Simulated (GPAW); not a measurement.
# BN: what the settings do to the optical spectrum

Aim: to see which settings the spectrum of BN depends on, and what each costs. The cell comes from an older database entry, whose edges can differ from later determinations, mostly by under a per cent.

Calculated with GPAW 26.7.0; DFT, PBE, plane-wave PAW (GPAW data sets), scalar-relativistic, RPA, optical limit.

Report form: the programs' logs are mostly left out.

The database entry behind the starting cell differs from later determinations by our own check (about 0.3 % short, minor phase), so it need not match the best structure at ambient conditions.

**1. The structure**

The structure is hexagonal, space group P6_3/mmc (No. 194). The conventional cell has a = 2.498 Å, b = 2.498 Å, c = 6.636 Å, α = 90.00°, β = 90.00°, γ = 120.00°. Nearest to N lie 3 B at 1.44 Å. B has 3 N at 1.44 Å nearest. Farther neighbours and most contacts between anions are not listed.

Coordinates:

```cif
data_structure
_symmetry_space_group_name_H-M 'P 1'
_symmetry_Int_Tables_number 1
_cell_length_a 2.4982
_cell_length_b 2.4982
_cell_length_c 6.6357
_cell_angle_alpha 90.000
_cell_angle_beta 90.000
_cell_angle_gamma 120.000
_cell_volume 35.87
loop_
_atom_site_label
_atom_site_type_symbol
_atom_site_fract_x
_atom_site_fract_y
_atom_site_fract_z
_atom_site_occupancy
N1 N 0.66667 0.33333 0.25000 1
N2 N 0.33333 0.66667 0.75000 1
B3 B 0.66667 0.33333 0.75000 1
B4 B 0.33333 0.66667 0.25000 1
```

**2. Dielectric function, RPA**

Transitions between filled and empty bands, summed over the zone, give the optical response, so mesh, band count and broadening shape it.

The induced potential is part of this response.

The input, df.py:

```python
from gpaw.response.df import DielectricFunction

df = DielectricFunction('full.gpw', frequencies={'type': 'nonlinear', 'domega0': 0.03, 'omega2': 8},
                        ecut=50,
                        eta=0.15,
                        nbands=27,
                        txt='df.txt')
for direction in ['x', 'z']:
    df.get_dielectric_function(xc='RPA', direction=direction, filename=f'df_{direction}.csv')
```

The run is started by

```console
OMP_NUM_THREADS=1 python df.py
```

Wall time 5.7 s (1 thread of AMD EPYC 9R14 (Zen 4), shared host); peak memory 0.24 GiB.

Numbers from this step:

```
electronic dielectric constant ε∞, mean over x, y and z (by symmetry where fewer were run) : 3.927
main peak of Im epsilon, first axis                                                        : 5.878 eV
centre of weight of the strongest loss peak in the window                                  : 8.030 eV
```

The Im ε has structure finer than the step of the table below, so its rows give means over 0.5 eV, whole bins alone (the curve runs from 0 to 14.0 eV). Peaks (eV: height): E ∥ x 5.87: 10.9; E ∥ z 4.89: 1.11, 10.31: 5.90.

Values under the direct gap are tails of Lorentzian lines. Im ε against photon energy; means over each step:

| photon energy (eV) | E ∥ x | E ∥ z |
| --- | --- | --- |
| 0.5 | 0.0107 | 0.00250 |
| 1.0 | 0.0225 | 0.00517 |
| 1.5 | 0.0365 | 0.00825 |
| 2.0 | 0.0548 | 0.0121 |
| 2.5 | 0.0811 | 0.0174 |
| 3.0 | 0.123 | 0.0256 |
| 3.5 | 0.204 | 0.0412 |
| 4.0 | 0.413 | 0.0847 |
| 4.5 | 1.76 | 0.423 |
| 5.0 | 5.37 | 1.03 |
| 5.5 | 8.22 | 1.01 |
| 6.0 | 9.01 | 0.750 |
| 6.5 | 4.96 | 0.549 |
| 7.0 | 3.09 | 0.506 |
| 7.5 | 2.39 | 0.407 |
| 8.0 | 1.33 | 0.361 |
| 8.5 | 1.28 | 0.430 |
| 9.0 | 1.02 | 0.683 |
| 9.5 | 0.688 | 2.08 |
| 10.0 | 0.740 | 4.22 |
| 10.5 | 0.707 | 4.12 |
| 11.0 | 0.741 | 2.64 |
| 11.5 | 0.840 | 2.12 |
| 12.0 | 0.884 | 1.87 |
| 12.5 | 1.13 | 1.17 |
| 13.0 | 3.25 | 1.10 |
| 13.5 | 6.05 | 1.13 |

**3. Scissors of 0.4 eV**

The gap is opened by hand; the transitions move up and the static response falls.

df.py: that of step 2 with these lines changed.

```diff
@@ -6,2 +6,3 @@
                         nbands=27,
+                        eshift=0.4,
                         txt='df.txt')
```

The run is started by

```console
OMP_NUM_THREADS=1 python df.py
```

The job ended after 5.9 s (1 thread; peak memory 0.24 GiB).

Numbers from this step:

| Item | Value |
| --- | --- |
| electronic dielectric constant ε∞, mean over x, y and z (by symmetry where fewer were run) | 3.796 |
| main peak of Im epsilon, first axis | 6.276 eV |
| centre of weight of the strongest loss peak in the window | 8.464 eV |

The runs together, line E ∥ x. Table of Im ε, E ∥ x by photon energy; read off at these points:

| photon energy (eV) | base run | scissors of 0.4 eV |
| --- | --- | --- |
| 0.00 | 0 | 0 |
| 0.50 | 0.0107 | 0.00882 |
| 1.00 | 0.0224 | 0.0183 |
| 1.50 | 0.0363 | 0.0294 |
| 2.00 | 0.0545 | 0.0433 |
| 2.50 | 0.0805 | 0.0620 |
| 3.00 | 0.122 | 0.0899 |
| 3.50 | 0.200 | 0.136 |
| 4.00 | 0.392 | 0.226 |
| 4.50 | 1.46 | 0.471 |
| 5.00 | 5.22 | 2.28 |
| 5.50 | 7.53 | 6.03 |
| 5.87 | 10.9 | 7.32 |
| 6.00 | 9.67 | 8.92 |
| 6.28 | 5.56 | 10.9 |
| 6.50 | 5.01 | 7.64 |
| 7.00 | 2.91 | 5.00 |
| 7.50 | 2.68 | 2.82 |
| 8.00 | 1.27 | 2.32 |
| 8.50 | 1.30 | 1.26 |
| 9.00 | 1.07 | 1.25 |
| 9.50 | 0.667 | 0.882 |
| 10.00 | 0.743 | 0.673 |
| 10.50 | 0.700 | 0.757 |
| 11.00 | 0.770 | 0.646 |
| 11.50 | 0.842 | 0.819 |
| 12.00 | 0.841 | 0.856 |
| 12.50 | 0.999 | 0.888 |
| 13.00 | 3.23 | 1.14 |
| 13.50 | 6.01 | 3.91 |

ε∞ goes from 3.93 to 3.80, the main peak goes from 5.88 to 6.28 eV and the centre of weight of the strongest loss peak goes from 8.03 to 8.46 eV, at about the same cost.

**4. Scissors of 0.8 eV**

df.py: that of step 3 with these lines changed.

```diff
@@ -6,3 +6,3 @@
                         nbands=27,
-                        eshift=0.4,
+                        eshift=0.8,
                         txt='df.txt')
```

The run is started by

```console
OMP_NUM_THREADS=1 python df.py
```

Wall time 5.8 s (1 thread); peak memory 0.24 GiB.

Read-outs, printed or worked out from the files:

| Quantity | Value |
| --- | --- |
| electronic dielectric constant ε∞, mean over x, y and z (by symmetry where fewer were run) | 3.679 |
| main peak of Im epsilon, first axis | 6.680 eV |
| centre of weight of the strongest loss peak in the window | 8.893 eV |

The runs together, line E ∥ x. Im ε, E ∥ x against photon energy; read off at these points:

| photon energy (eV) | base run | scissors of 0.8 eV |
| --- | --- | --- |
| 0.00 | 0 | 0 |
| 0.50 | 0.0107 | 0.00737 |
| 1.00 | 0.0224 | 0.0152 |
| 1.50 | 0.0363 | 0.0242 |
| 2.00 | 0.0545 | 0.0351 |
| 2.50 | 0.0805 | 0.0493 |
| 3.00 | 0.122 | 0.0691 |
| 3.50 | 0.200 | 0.0993 |
| 4.00 | 0.392 | 0.151 |
| 4.50 | 1.46 | 0.257 |
| 5.00 | 5.22 | 0.582 |
| 5.50 | 7.53 | 3.32 |
| 5.87 | 10.9 | 5.76 |
| 6.00 | 9.67 | 6.93 |
| 6.50 | 5.01 | 10.2 |
| 6.66 | 4.72 | 10.9 |
| 7.00 | 2.91 | 6.32 |
| 7.50 | 2.68 | 4.47 |
| 8.00 | 1.27 | 2.64 |
| 8.50 | 1.30 | 1.83 |
| 9.00 | 1.07 | 1.27 |
| 9.50 | 0.667 | 1.19 |
| 10.00 | 0.743 | 0.767 |
| 10.50 | 0.700 | 0.686 |
| 11.00 | 0.770 | 0.799 |
| 11.50 | 0.842 | 0.608 |
| 12.00 | 0.841 | 0.814 |
| 12.50 | 0.999 | 0.858 |
| 13.00 | 3.23 | 0.997 |
| 13.50 | 6.01 | 1.44 |

ε∞ goes from 3.93 to 3.68, the main peak goes from 5.88 to 6.68 eV and the centre of weight of the strongest loss peak goes from 8.03 to 8.89 eV, at about the same cost.

**5. Scissors of 1.2 eV**

df.py: that of step 4 with these lines changed.

```diff
@@ -6,3 +6,3 @@
                         nbands=27,
-                        eshift=0.8,
+                        eshift=1.2,
                         txt='df.txt')
```

The run is started by

```console
OMP_NUM_THREADS=1 python df.py
```

Wall time 5.8 s (1 thread); peak memory 0.24 GiB.

This step gave:

| Property | Result |
| --- | --- |
| electronic dielectric constant ε∞, mean over x, y and z (by symmetry where fewer were run) | 3.572 |
| main peak of Im epsilon, first axis | 7.075 eV |
| centre of weight of the strongest loss peak in the window | 9.320 eV |

The runs together, line E ∥ x. Im ε, E ∥ x against photon energy; read off at these points:

| photon energy (eV) | base run | scissors of 1.2 eV |
| --- | --- | --- |
| 0.00 | 0 | 0 |
| 0.50 | 0.0107 | 0.00623 |
| 1.00 | 0.0224 | 0.0128 |
| 1.50 | 0.0363 | 0.0202 |
| 2.00 | 0.0545 | 0.0290 |
| 2.50 | 0.0805 | 0.0400 |
| 3.00 | 0.122 | 0.0548 |
| 3.50 | 0.200 | 0.0759 |
| 4.00 | 0.392 | 0.109 |
| 4.50 | 1.46 | 0.167 |
| 5.00 | 5.22 | 0.295 |
| 5.50 | 7.53 | 0.744 |
| 5.87 | 10.9 | 3.02 |
| 6.00 | 9.67 | 4.11 |
| 6.50 | 5.01 | 7.26 |
| 7.00 | 2.91 | 10.7 |
| 7.10 | 2.81 | 10.9 |
| 7.50 | 2.68 | 5.43 |
| 8.00 | 1.27 | 3.81 |
| 8.50 | 1.30 | 2.56 |
| 9.00 | 1.07 | 1.50 |
| 9.50 | 0.667 | 1.33 |
| 10.00 | 0.743 | 1.20 |
| 10.50 | 0.700 | 0.723 |
| 11.00 | 0.770 | 0.693 |
| 11.50 | 0.842 | 0.829 |
| 12.00 | 0.841 | 0.625 |
| 12.50 | 0.999 | 0.816 |
| 13.00 | 3.23 | 0.851 |
| 13.50 | 6.01 | 1.05 |

ε∞ goes from 3.93 to 3.57, the main peak goes from 5.88 to 7.08 eV and the centre of weight of the strongest loss peak goes from 8.03 to 9.32 eV, at about the same cost.

**6. Scissors of 1.6 eV**

A scissors shift moves all empty bands up rigidly, as a cheap stand-in for the quasiparticle correction.

df.py: that of step 5 with these lines changed.

```diff
@@ -6,3 +6,3 @@
                         nbands=27,
-                        eshift=1.2,
+                        eshift=1.6,
                         txt='df.txt')
```

The run is started by

```console
OMP_NUM_THREADS=1 python df.py
```

Elapsed: 5.8 s, on 1 thread; peak memory 0.24 GiB.

This step gave:

* electronic dielectric constant ε∞, mean over x, y and z (by symmetry where fewer were run): 3.476
* main peak of Im epsilon, first axis: 7.475 eV
* centre of weight of the strongest loss peak in the window: 9.744 eV

The runs together, line E ∥ x. Im ε, E ∥ x against photon energy; read off at these points:

| photon energy (eV) | base run | scissors of 1.6 eV |
| --- | --- | --- |
| 0.00 | 0 | 0 |
| 0.50 | 0.0107 | 0.00533 |
| 1.00 | 0.0224 | 0.0109 |
| 1.50 | 0.0363 | 0.0171 |
| 2.00 | 0.0545 | 0.0243 |
| 2.50 | 0.0805 | 0.0332 |
| 3.00 | 0.122 | 0.0445 |
| 3.50 | 0.200 | 0.0601 |
| 4.00 | 0.392 | 0.0828 |
| 4.50 | 1.46 | 0.119 |
| 5.00 | 5.22 | 0.186 |
| 5.50 | 7.53 | 0.341 |
| 5.87 | 10.9 | 0.688 |
| 6.00 | 9.67 | 1.01 |
| 6.50 | 5.01 | 4.63 |
| 7.00 | 2.91 | 7.24 |
| 7.50 | 2.68 | 10.9 |
| 8.00 | 1.27 | 4.97 |
| 8.50 | 1.30 | 3.29 |
| 9.00 | 1.07 | 2.65 |
| 9.50 | 0.667 | 1.33 |
| 10.00 | 0.743 | 1.36 |
| 10.50 | 0.700 | 1.20 |
| 11.00 | 0.770 | 0.698 |
| 11.50 | 0.842 | 0.716 |
| 12.00 | 0.841 | 0.768 |
| 12.50 | 0.999 | 0.685 |
| 13.00 | 3.23 | 0.834 |
| 13.50 | 6.01 | 0.841 |

ε∞ goes from 3.93 to 3.48, the main peak goes from 5.88 to 7.48 eV and the centre of weight of the strongest loss peak goes from 8.03 to 9.74 eV, at about the same cost.

**7. Scissors of 2 eV**

df.py: that of step 6 with these lines changed.

```diff
@@ -6,3 +6,3 @@
                         nbands=27,
-                        eshift=1.6,
+                        eshift=2.0,
                         txt='df.txt')
```

The run is started by

```console
OMP_NUM_THREADS=1 python df.py
```

Elapsed: 5.7 s, on 1 thread; peak memory 0.24 GiB.

This step gave:

* electronic dielectric constant ε∞, mean over x, y and z (by symmetry where fewer were run): 3.387
* main peak of Im epsilon, first axis: 7.876 eV
* centre of weight of the strongest loss peak in the window: 10.16 eV

The runs together, line E ∥ x. Im ε, E ∥ x against photon energy; read off at these points:

| photon energy (eV) | base run | scissors of 2 eV |
| --- | --- | --- |
| 0.00 | 0 | 0 |
| 0.50 | 0.0107 | 0.00460 |
| 1.00 | 0.0224 | 0.00941 |
| 1.50 | 0.0363 | 0.0147 |
| 2.00 | 0.0545 | 0.0207 |
| 2.50 | 0.0805 | 0.0279 |
| 3.00 | 0.122 | 0.0369 |
| 3.50 | 0.200 | 0.0487 |
| 4.00 | 0.392 | 0.0652 |
| 4.50 | 1.46 | 0.0899 |
| 5.00 | 5.22 | 0.131 |
| 5.50 | 7.53 | 0.208 |
| 5.87 | 10.9 | 0.327 |
| 6.00 | 9.67 | 0.400 |
| 6.50 | 5.01 | 1.47 |
| 7.00 | 2.91 | 5.27 |
| 7.50 | 2.68 | 7.56 |
| 7.85 | 1.38 | 10.9 |
| 8.00 | 1.27 | 9.70 |
| 8.50 | 1.30 | 5.07 |
| 9.00 | 1.07 | 2.95 |
| 9.50 | 0.667 | 2.68 |
| 10.00 | 0.743 | 1.29 |
| 10.50 | 0.700 | 1.32 |
| 11.00 | 0.770 | 1.07 |
| 11.50 | 0.842 | 0.674 |
| 12.00 | 0.841 | 0.746 |
| 12.50 | 0.999 | 0.700 |
| 13.00 | 3.23 | 0.776 |
| 13.50 | 6.01 | 0.843 |

ε∞ goes from 3.93 to 3.39, the main peak goes from 5.88 to 7.88 eV and the centre of weight of the strongest loss peak goes from 8.03 to 10.2 eV, at about the same cost.

**8. Runs side by side**

Times are for 1 thread of AMD EPYC 9R14 (Zen 4), shared host. The series side by side:

| no. | run | electronic dielectric constant ε∞, mean over x, y and z (by symmetry where fewer were run) | main peak of Im epsilon, first axis (eV) | centre of weight of the strongest loss peak in the window (eV) | time | memory (GiB) |
| --- | --- | --- | --- | --- | --- | --- |
| 1 | dielectric function, RPA | 3.927 | 5.878 | 8.030 | 5.7 s | 0.24 |
| 2 | scissors of 0.4 eV | 3.796 | 6.276 | 8.464 | 5.9 s | 0.24 |
| 3 | scissors of 0.8 eV | 3.679 | 6.680 | 8.893 | 5.8 s | 0.24 |
| 4 | scissors of 1.2 eV | 3.572 | 7.075 | 9.320 | 5.8 s | 0.24 |
| 5 | scissors of 1.6 eV | 3.476 | 7.475 | 9.744 | 5.8 s | 0.24 |
| 6 | scissors of 2 eV | 3.387 | 7.876 | 10.16 | 5.7 s | 0.24 |

**9. Results**

* electronic dielectric constant ε∞, mean over x, y and z (by symmetry where fewer were run) (RPA): 3.93
* main peak of Im epsilon, first axis: 5.88 eV
* centre of weight of the strongest loss peak in the window, first axis: 8.03 eV

**Reading.** ε∞ moves most in “scissors of 2 eV” (-14 %), “scissors of 1.6 eV” (-11 %) and “scissors of 1.2 eV” (-9 %). Local fields change the static value along x from 4.85 to 4.62 (-5 %). Across the runs of step 8 the electronic dielectric constant ε∞, mean over x, y and z (by symmetry where fewer were run) runs from 3.39 (scissors of 2 eV) to 3.93 (dielectric function, RPA). Excitons and phonon-assisted transitions are missing; PBE gaps are as a rule too small, which pulls the onset down and ε∞ up. The sum runs over mesh points, so small or evenly spaced maxima can still be ripples of the mesh.

[Machine, clock and banner lines and Python warnings are left out of the logs.]

[Logs are printed without paths, hosts, clocks, repeated set-up lines and the standing remarks that a program may print on its own settings, such as how far it seeks lower states.]

[Hosts, paths, dates, database ids (printed as entryN), source tags and the programs' standing remarks are cut or masked in the printed files.]
